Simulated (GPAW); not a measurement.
## Bands by layer and vacuum level of the (100) face of fcc Al (7-atom slab)

Aim: the bands that angle-resolved photoemission would see on the (100) face of fcc Al (7-atom slab), and the vacuum level.

From the literature, measured:
- Work function, clean Al(100): 4.41 eV (quoted literature experimental value). Quoted in “Microstructure, Corrosion and Mechanical Properties of TiC Particles/Al-5Mg Composite Fillers for Tungsten Arc Welding of 5083 Aluminum Alloy”, 2019, pmc:6766326.
- Band energy, surface-state band bottom at Gamma-bar, energy below Fermi level: 2.76 eV (angle-resolved UPS (He I); sputtered and annealed clean single-crystal surface; Band bottom from a parabolic fit to the photoemission dispersion; Table II credits the experimental values to ref. 10). Quoted in “Theoretical analysis of the electronic structure of the stable and metastable c(2x2) phases of Na on Al(001): Comparison with angle-resolved ultra-violet photoemission spectra”, 1998, arxiv:cond-mat/9808012.

Calculated with GPAW 26.7.0; DFT, PBEsol, PAW datasets of GPAW, plane waves, scalar-relativistic.

### Step 1. The starting structure

The cell holds 7 atoms: 7 Al. Cell: a = 2.864 Å, b = 2.864 Å, c = 26.150 Å, α = 90.0°, β = 90.0°, γ = 90.0°. It derives from Al. How the cell was made: stoichiometric; both faces alike; layers: 7. Regions: L1, 1 atom (1 Al); L2, 1 atom (1 Al); L3, 1 atom (1 Al); mid, 1 atom (1 Al); rest, 3 atoms (3 Al). Vacuum lies along c.

Coordinates:

```xyz
7
Lattice="2.8638 0.0000 0.0000 0.0000 2.8638 0.0000 0.0000 0.0000 26.1500" Properties=species:S:1:pos:R:3
Al    0.0000    0.0000   19.1500
Al    1.4319    1.4319   17.1250
Al    0.0000    0.0000   15.1000
Al    1.4319    1.4319   13.0750
Al    0.0000    0.0000   11.0500
Al    1.4319    1.4319    9.0250
Al    0.0000    0.0000    7.0000
```

### Step 2. Relaxation

Levels and vacuum steps follow bond lengths, so the atoms are relaxed first. 3 atoms are held to stand for the bulk.

run.py reads:

```python
import json
import numpy as np
from ase import Atoms
from ase.parallel import paropen
from gpaw import GPAW, PW, FermiDirac, Mixer, MixerDif, setup_paths
from ase.constraints import FixAtoms
from ase.optimize import BFGS

setup_paths.insert(0, '.')
atoms = Atoms(['Al', 'Al', 'Al', 'Al', 'Al', 'Al', 'Al'],
              cell=[[2.863782, 0.0, 0.0], [0.0, 2.863782, 0.0], [0.0, 0.0, 26.15]],
              scaled_positions=[[0.0, 0.0, 0.732314], [0.5, 0.5, 0.654876], [0.0, 0.0, 0.577438], [0.5, 0.5, 0.5], [0.0, 0.0, 0.422562], [0.5, 0.5, 0.345124], [0.0, 0.0, 0.267686]],
              pbc=(True, True, True))
params = dict(mode=PW(420),
              xc='PBEsol',
              kpts={'size': (10, 10, 1), 'gamma': True},
              occupations=FermiDirac(0.05),
              nbands=-8,
              maxiter=200,
              txt='gs.txt',
              mixer=Mixer(0.05, 8, 80))
atoms.set_constraint(FixAtoms([2, 3, 4]))
atoms.calc = calc = GPAW(**params)
opt = BFGS(atoms, trajectory='relax.traj', logfile='relax.log')
done = opt.run(fmax=0.03, steps=45)
atoms.get_potential_energy()
ef = calc.get_fermi_level()
nk, ns = len(calc.get_ibz_k_points()), calc.get_number_of_spins()
out = dict(free=atoms.get_potential_energy(force_consistent=True), ef=ef, nel=calc.get_number_of_electrons(), cell=atoms.cell[:], frac=atoms.get_scaled_positions(wrap=False),
           eig=[[calc.get_eigenvalues(k, s) for k in range(nk)] for s in range(ns)], forces=atoms.get_forces(apply_constraint=False), done=bool(done))
out['v'] = calc.get_electrostatic_potential().mean(axis=(0, 1))
with paropen('out.json', 'w') as f:
    json.dump(out, f, default=lambda a: a.tolist())
```

On the command line:

```console
$ gpaw-setup -f PBEsol Al > setup.log
$ OMP_NUM_THREADS=1 mpirun -n 2 gpaw python run.py > run.log
```

What it wrote:

```text
__  _  _
 | _ |_)|_||  |
 |__||  | ||/\| - 26.7.0

units:  Angstrom and eV
cores:  2
OpenMP: True

Versions:

Paths:
        _gpaw.cpython-312-x86_64-linux-gnu.so

Git-hashes:

OMP_NUM_THREADS: 1

Environment variables:
  GPAW_CPUPY:          False
  GPAW_DEBUG:          False
  GPAW_MPI_BACKEND:    cgpaw
  GPAW_MPI_OPTIONS:    None
  GPAW_NO_C_EXTENSION: False
  GPAW_NO_GPU_MPI:     False
  GPAW_TRACE:          False
  GPAW_USE_GPUS:       False

Input parameters:
  mode=PW(ecut=420.0),
  kpts=MonkhorstPack(size=(10, 10, 1), gamma=True),
  maxiter=200,
  mixer=Pulay(name='pulay', nmaxold=8, beta=0.05, weight=80, sigma=0.015, g_ss=None),
  nbands=-8,
  occupations=Occupations(name='fermi-dirac', width=0.05, fixmagmom=False),
  xc=XC(name='PBEsol')

Diagonalizing LCAO Hamiltonian
Converting LCAO to pw mode
   .------.
  /|      |
 * |      |
 | |      |
 | |      |
 | |      |
 | |      |
 | |      |
 | |      |
 | |      |
 | |      |
 Al|      |
 | | Al   |
 | |      |
 | |      |
 | |      |
 Al|      |
 | | Al   |
 | |      |
 | |      |
 Al|      |
 | |      |
 | | Al   |
 | |      |
 | |      |
 Al|      |
[...]
| .------.
 |/      /
 *------*

Atoms  # Å, Bohr magnetons
|   | symbol |        x |        y |         z |    initial magnetic moments |
|---|--------|----------|----------|-----------|-----------------------------|
| 0 |     Al | 0.000000 | 0.000000 | 19.150011 | ( 0.0000,  0.0000,  0.0000) |
| 1 |     Al | 1.431891 | 1.431891 | 17.125007 | ( 0.0000,  0.0000,  0.0000) |
| 2 |     Al | 0.000000 | 0.000000 | 15.100004 | ( 0.0000,  0.0000,  0.0000) |
| 3 |     Al | 1.431891 | 1.431891 | 13.075000 | ( 0.0000,  0.0000,  0.0000) |
| 4 |     Al | 0.000000 | 0.000000 | 11.049996 | ( 0.0000,  0.0000,  0.0000) |
| 5 |     Al | 1.431891 | 1.431891 |  9.024993 | ( 0.0000,  0.0000,  0.0000) |
| 6 |     Al | 0.000000 | 0.000000 |  6.999989 | ( 0.0000,  0.0000,  0.0000) |

Unit cell  # Å
| periodic |        x |        y |         z |   lengths |    angles |
|----------|----------|----------|-----------|-----------|-----------|
|      yes | 2.863782 | 0.000000 |  0.000000 |  2.863782 | 90.000000 |
|      yes | 0.000000 | 2.863782 |  0.000000 |  2.863782 | 90.000000 |
|      yes | 0.000000 | 0.000000 | 26.150000 | 26.150000 | 90.000000 |

Number of symmetries: 16
Symmetry operations  # r_c * U_cc + t_c -> r_c
|    | kind |            matrix            |
|----|------|------------------------------|
|  0 |  E   |  1, 0, 0,  0, 1, 0,  0, 0, 1 |
|  1 |  σ   |  1, 0, 0,  0, 1, 0,  0, 0,-1 |
|  2 |  σ   |  1, 0, 0,  0,-1, 0,  0, 0, 1 |
|  3 |  C2  |  1, 0, 0,  0,-1, 0,  0, 0,-1 |
|  4 |  σ   |  0, 1, 0,  1, 0, 0,  0, 0, 1 |
|  5 |  C2  |  0, 1, 0,  1, 0, 0,  0, 0,-1 |
|  6 |  C4  |  0, 1, 0, -1, 0, 0,  0, 0, 1 |
|  7 |  S4  |  0, 1, 0, -1, 0, 0,  0, 0,-1 |
|  8 |  C4  |  0,-1, 0,  1, 0, 0,  0, 0, 1 |
|  9 |  S4  |  0,-1, 0,  1, 0, 0,  0, 0,-1 |
| 10 |  σ   |  0,-1, 0, -1, 0, 0,  0, 0, 1 |
| 11 |  C2  |  0,-1, 0, -1, 0, 0,  0, 0,-1 |
| 12 |  σ   | -1, 0, 0,  0, 1, 0,  0, 0, 1 |
| 13 |  C2  | -1, 0, 0,  0, 1, 0,  0, 0,-1 |
| 14 |  C2  | -1, 0, 0,  0,-1, 0,  0, 0, 1 |
| 15 |  i   | -1, 0, 0,  0,-1, 0,  0, 0,-1 |

BZ-sampling:
  Number of BZ points: 100
  Number of IBZ points: 21

  Monkhorst-Pack size: [10, 10, 1]
  Monkhorst-Pack shift: [0.05, 0.05, 0.0]

K-points  # in reciprocal-cell coordinates
|     |                                coordinates |     weight |
|-----|--------------------------------------------|------------|
|   0 | (  0.00000000,   0.00000000,   0.00000000) | 0.01000000 |
|   1 | (  0.10000000,   0.00000000,   0.00000000) | 0.04000000 |
|   2 | (  0.10000000,   0.10000000,   0.00000000) | 0.04000000 |
|   3 | (  0.20000000,   0.00000000,   0.00000000) | 0.04000000 |
|   4 | (  0.20000000,   0.10000000,   0.00000000) | 0.08000000 |
|   5 | (  0.20000000,   0.20000000,   0.00000000) | 0.04000000 |
|   6 | (  0.30000000,   0.00000000,   0.00000000) | 0.04000000 |
|   7 | (  0.30000000,   0.10000000,   0.00000000) | 0.08000000 |
|   8 | (  0.30000000,   0.20000000,   0.00000000) | 0.08000000 |
|   9 | (  0.30000000,   0.30000000,   0.00000000) | 0.04000000 |
| ... |                                            |            |
|  20 | (  0.50000000,   0.50000000,   0.00000000) | 0.01000000 |

Plane wave coefficients: 4228
Cutoff: 420.0 eV

Spin-components: 1 (collinear spins)
Bands:           18
Projectors:      35
Spin-degeneracy: 2
Datatype:        complex128

  Storage: CPU
  Wave functions: 25_322_976 bytes (12_661_488 per core)
  Projectors: 29_543_472 bytes (14_771_736 per core)

Parallelization:
  kpt:    2
  domain: 1
  band:   1

Density:
  Valence electrons: 21.0
  Components: 1
  Grid points: [ 14  14 125]
  Charge: 0.0  # |e|

Potential:
  Grid points: [ 14  14 125]

species:
  Al:
    name:    Aluminium
    Z:       13.0
    valence: 3
    core:    10
    charge:  0.0  # [|e|]
    compensation charges:
      type: gauss
      rc: 0.34  # [Å]
      lmax: 2
    cutoffs:
      filter: 1.91  # [Å]
      core: 2.36  # [Å]
    projectors
    | kind |    occ | energy [eV] | rcut [Å] |
    |------|--------|-------------|----------|
    |   3s |  2.000 |      -7.715 |    1.085 |
    |   3p |  1.000 |      -2.689 |    1.085 |
    |    s |        |      19.497 |    1.085 |
    |    p |        |      24.522 |    1.085 |
    |    d |        |       0.000 |    1.085 |

    Using partial waves for Al as LCAO basis

Reference energy: -46130.894088  # eV

eigensolver:
  PPCG
  Converge bands: occupied
  niter=2

density mixing:
  Pulay-Mixer
  Linear mixing parameters: 0.05
  Old densities: 8
  Fourier metric: weight=80, sigma=0.015

occupation numbers:
  Fermi-Dirac:
    width: 0.0500  # eV

poisson solver:
  ecut: 3360.0  # eV

xc functional:
  name: PBEsol with 2 nearest neighbor stencil

Initialization done in: 1.751 s

convergence criteria:
- Maximum [total energy] change in last 3 cyles: 0.0005 eV / valence electron
- Maximum integral of absolute [dens]ity change: 0.0001 electrons / valence electron
- Maximum integral of absolute [eigenst]ate change: 4e-08 eV^2 / valence electron
maximum number of iterations: 200

SCF iterations
|iter     |     time |      energy | eigst |  dens |
|---------|----------|-------------|-------|-------|
|iter:   1|          |  -27.675179 | -0.17 |       |
|iter:   2|          |  -27.575998 | -1.64 | -0.92 |
|iter:   3|          |  -27.541010 | -2.83 | -0.98 |
|iter:   4|          |  -27.477763 | -2.61 | -1.00 |
|iter:   5|          |  -27.553375 | -2.57 | -1.16 |
[...]
SCF iterations
|iter     |     time |      energy | eigst |  dens |
|---------|----------|-------------|-------|-------|
|iter:   1|          |  -27.465558 | -3.39 |       |
|iter:   2|          |  -27.461127 | -4.34 | -2.07 |
[...]
|iter:  10|          |  -27.455798c| -7.67c| -3.87 |
|iter:  11|          |  -27.455798c| -7.76c| -4.43c|

Converged in 11 steps
SCF loop duration: 12.033 s (1.094 s/step)
Energy contributions relative to reference atoms: (reference = -46130.894088)

Energy contributions:
  Kinetic:          21.909562
  Coulomb:         -11.024511
  Zero:             -0.038524
  External:          0.000000
  Xc:              -38.289230
  Entropy:          -0.026189
  Spinorbit:         0.000000
  ----------------------------
  Free energy:     -27.468892
  Extrapolated:    -27.455798

dipole moment: (-19.716997, -19.716997, 0.000270)  # |e|*Ang

Fermi level: 1.930
Eigenvalues  # (at kpt = [0.000, 0.000, 0.000])
| band index |      eig [eV] | occ [0-2] |
|------------|---------------|-----------|
[...]
|        ... |               |           |
[...]
No gap
No difference between direct/indirect transitions

Forces  # eV/Ang
|        x |        y |        z |
|----------|----------|----------|
[...]
Force computation time: 0.231  # s
   .------.
  /|      |
 * |      |
[...]
Al|      |
 | | Al   |
[...]
Al|      |
 | | Al   |
[...]
Al|      |
[...]
| | Al   |
[...]
Al|      |
[...]
| .------.
 |/      /
 *------*

Atoms  # Å, Bohr magnetons
|   | symbol |         x |        y |         z |    initial magnetic moments |
|---|--------|-----------|----------|-----------|-----------------------------|
[...]
| 6 |     Al |  0.000000 | 0.000000 |  6.975779 | ( 0.0000,  0.0000,  0.0000) |

Unit cell  # Å
| periodic |        x |        y |         z |   lengths |    angles |
|----------|----------|----------|-----------|-----------|-----------|
|      yes | 2.863782 | 0.000000 |  0.000000 |  2.863782 | 90.000000 |
|      yes | 0.000000 | 2.863782 |  0.000000 |  2.863782 | 90.000000 |
|      yes | 0.000000 | 0.000000 | 26.150000 | 26.150000 | 90.000000 |

Initialization done in: 0.437 s

convergence criteria:
- Maximum [total energy] change in last 3 cyles: 0.0005 eV / valence electron
- Maximum integral of absolute [dens]ity change: 0.0001 electrons / valence electron
- Maximum integral of absolute [eigenst]ate change: 4e-08 eV^2 / valence electron
maximum number of iterations: 200

SCF iterations
|iter     |     time |      energy | eigst |  dens |
|---------|----------|-------------|-------|-------|
|iter:   1|          |  -27.455878c| -5.61 |       |
|iter:   2|          |  -27.455906c| -6.29 | -3.05 |
|iter:   3|          |  -27.455872c| -7.31 | -3.34 |
|iter:   4|          |  -27.455849c| -6.57 | -3.42 |
|iter:   5|          |  -27.455840c| -7.09 | -3.77 |
|iter:   6|          |  -27.455834c| -7.69c| -4.27c|

Converged in 6 steps
SCF loop duration: 6.597 s (1.099 s/step)
Energy contributions relative to reference atoms: (reference = -46130.894088)

Energy contributions:
  Kinetic:          21.949819
  Coulomb:         -11.052373
  Zero:             -0.038562
  External:          0.000000
  Xc:              -38.301587
  Entropy:          -0.026265
  Spinorbit:         0.000000
  ----------------------------
  Free energy:     -27.468966
  Extrapolated:    -27.455834

dipole moment: (-19.717560, -19.717560, -0.005360)  # |e|*Ang

Fermi level: 1.930
Eigenvalues  # (at kpt = [0.000, 0.000, 0.000])
| band index |      eig [eV] | occ [0-2] |
|------------|---------------|-----------|
[...]
|        ... |               |           |
[...]
No gap
No difference between direct/indirect transitions

Forces  # eV/Ang
|        x |        y |        z |
|----------|----------|----------|
[...]
|  0.00000 |  0.00000 |  0.00520 |  # Al   6

Force computation time: 0.226  # s
   .------.
  /|      |
 * |      |
[...]
Al|      |
 | | Al   |
[...]
Al|      |
 | | Al   |
[...]
Al|      |
[...]
| | Al   |
 | |      |
 | |      |
 Al|      |
 | |      |
 | |      |
 | |      |
 | |      |
 | |      |
 | |      |
 | .------.
 |/      /
 *------*

Atoms  # Å, Bohr magnetons
|   | symbol |         x |        y |         z |    initial magnetic moments |
|---|--------|-----------|----------|-----------|-----------------------------|
| 0 |     Al | -0.000000 | 0.000000 | 19.174469 | ( 0.0000,  0.0000,  0.0000) |
| 1 |     Al |  1.431891 | 1.431891 | 17.134045 | ( 0.0000,  0.0000,  0.0000) |
| 2 |     Al |  0.000000 | 0.000000 | 15.100004 | ( 0.0000,  0.0000,  0.0000) |
| 3 |     Al |  1.431891 | 1.431891 | 13.075000 | ( 0.0000,  0.0000,  0.0000) |
| 4 |     Al |  0.000000 | 0.000000 | 11.049996 | ( 0.0000,  0.0000,  0.0000) |
| 5 |     Al |  1.431891 | 1.431891 |  9.015955 | ( 0.0000,  0.0000,  0.0000) |
| 6 |     Al |  0.000000 | 0.000000 |  6.975531 | ( 0.0000,  0.0000,  0.0000) |

Unit cell  # Å
| periodic |        x |        y |         z |   lengths |    angles |
|----------|----------|----------|-----------|-----------|-----------|
|      yes | 2.863782 | 0.000000 |  0.000000 |  2.863782 | 90.000000 |
|      yes | 0.000000 | 2.863782 |  0.000000 |  2.863782 | 90.000000 |
|      yes | 0.000000 | 0.000000 | 26.150000 | 26.150000 | 90.000000 |

Initialization done in: 0.374 s

convergence criteria:
- Maximum [total energy] change in last 3 cyles: 0.0005 eV / valence electron
- Maximum integral of absolute [dens]ity change: 0.0001 electrons / valence electron
- Maximum integral of absolute [eigenst]ate change: 4e-08 eV^2 / valence electron
maximum number of iterations: 200

SCF iterations
|iter     |     time |      energy | eigst |  dens |
|---------|----------|-------------|-------|-------|
|iter:   1|          |  -27.457596c| -4.43 |       |
|iter:   2|          |  -27.456583c| -4.60 | -2.31 |
|iter:   3|          |  -27.456250c| -5.86 | -2.81 |
|iter:   4|          |  -27.456165c| -5.79 | -3.01 |
|iter:   5|          |  -27.456167c| -6.54 | -3.43 |
|iter:   6|          |  -27.456150c| -7.54c| -3.73 |
|iter:   7|          |  -27.456147c| -7.67c| -4.08c|

Converged in 7 steps
SCF loop duration: 7.552 s (1.079 s/step)
Energy contributions relative to reference atoms: (reference = -46130.894088)

Energy contributions:
  Kinetic:          21.910379
  Coulomb:         -11.021624
  Zero:             -0.038549
  External:          0.000000
  Xc:              -38.293197
  Entropy:          -0.026312
  Spinorbit:         0.000000
  ----------------------------
  Free energy:     -27.469304
  Extrapolated:    -27.456147

dipole moment: (-19.716851, -19.716851, 0.000662)  # |e|*Ang

Fermi level: 1.929
Eigenvalues  # (at kpt = [0.000, 0.000, 0.000])
| band index |      eig [eV] | occ [0-2] |
|------------|---------------|-----------|
[...]
|          9 |         4.094 |     0.000 |
|         10 |         5.465 |     0.000 |
|         11 |         6.477 |     0.000 |
|         12 |         6.604 |     0.000 |
|         13 |         7.591 |     0.000 |
|         14 |         7.591 |     0.000 |
|         15 |         8.041 |     0.000 |
|        ... |               |           |
|         17 |         8.527 |     0.000 |

No gap
No difference between direct/indirect transitions

Forces  # eV/Ang
|        x |        y |        z |
|----------|----------|----------|
|  0.00000 |  0.00000 |  0.00465 |  # Al   0
|  0.00000 |  0.00000 |  0.01922 |  # Al   1
|  0.00000 |  0.00000 | -0.04209 |  # Al   2
| -0.00000 | -0.00000 |  0.00000 |  # Al   3
|  0.00000 |  0.00000 |  0.04209 |  # Al   4
|  0.00000 |  0.00000 | -0.01922 |  # Al   5
|  0.00000 |  0.00000 | -0.00465 |  # Al   6

Force computation time: 0.221  # s
```

It took 68 s on 2 MPI ranks of Intel Xeon at 2.80GHz (Skylake/Cascade Lake), shared host.

The steps of the relaxation:

```csv
step,energy less that of the first step (eV),largest force (eV/Å)
1,0.0000,0.0587
2,-0.0001,0.0529
3,-0.0011,0.0331
4,-0.0020,0.0525
5,-0.0021,0.0464
6,-0.0024,0.0192
```

The atoms that moved most (Å):

```csv
atom,dx,dy,dz,length
Al1,0.000,0.000,0.024,0.024
Al7,0.000,0.000,-0.024,0.024
Al6,0.000,0.000,-0.009,0.009
Al2,0.000,0.000,0.009,0.009
```

Final coordinates:

```xyz
7
Lattice="2.8638 0.0000 0.0000 0.0000 2.8638 0.0000 0.0000 0.0000 26.1500" Properties=species:S:1:pos:R:3
Al    0.0000    0.0000   19.1745
Al    1.4319    1.4319   17.1340
Al    0.0000    0.0000   15.1000
Al    1.4319    1.4319   13.0750
Al    0.0000    0.0000   11.0500
Al    1.4319    1.4319    9.0160
Al    0.0000    0.0000    6.9755
```

This step gave:

```
free energy               : -27.47 eV
Fermi energy              : 1.929 eV
work function, upper face : 4.291 eV
work function, lower face : 4.291 eV
```

The relaxation ends 0.3 meV an atom lower, with a reported largest force of 0.019 eV/Å.

(Continued in part 2 of 2.)

[Logs are printed without paths, hosts, clocks, repeated set-up lines and the standing remarks that a program may print on its own settings, such as how far it seeks lower states.]

[Hosts, paths, dates, database ids (printed as entryN), source tags and the programs' standing remarks are cut or masked in the printed files.]

[Maps of the electrostatic potential energy from the unnamed code leave out the sawtooth potential of an applied field or a dipole correction, so their vacuum need not be flat; work functions include it.]
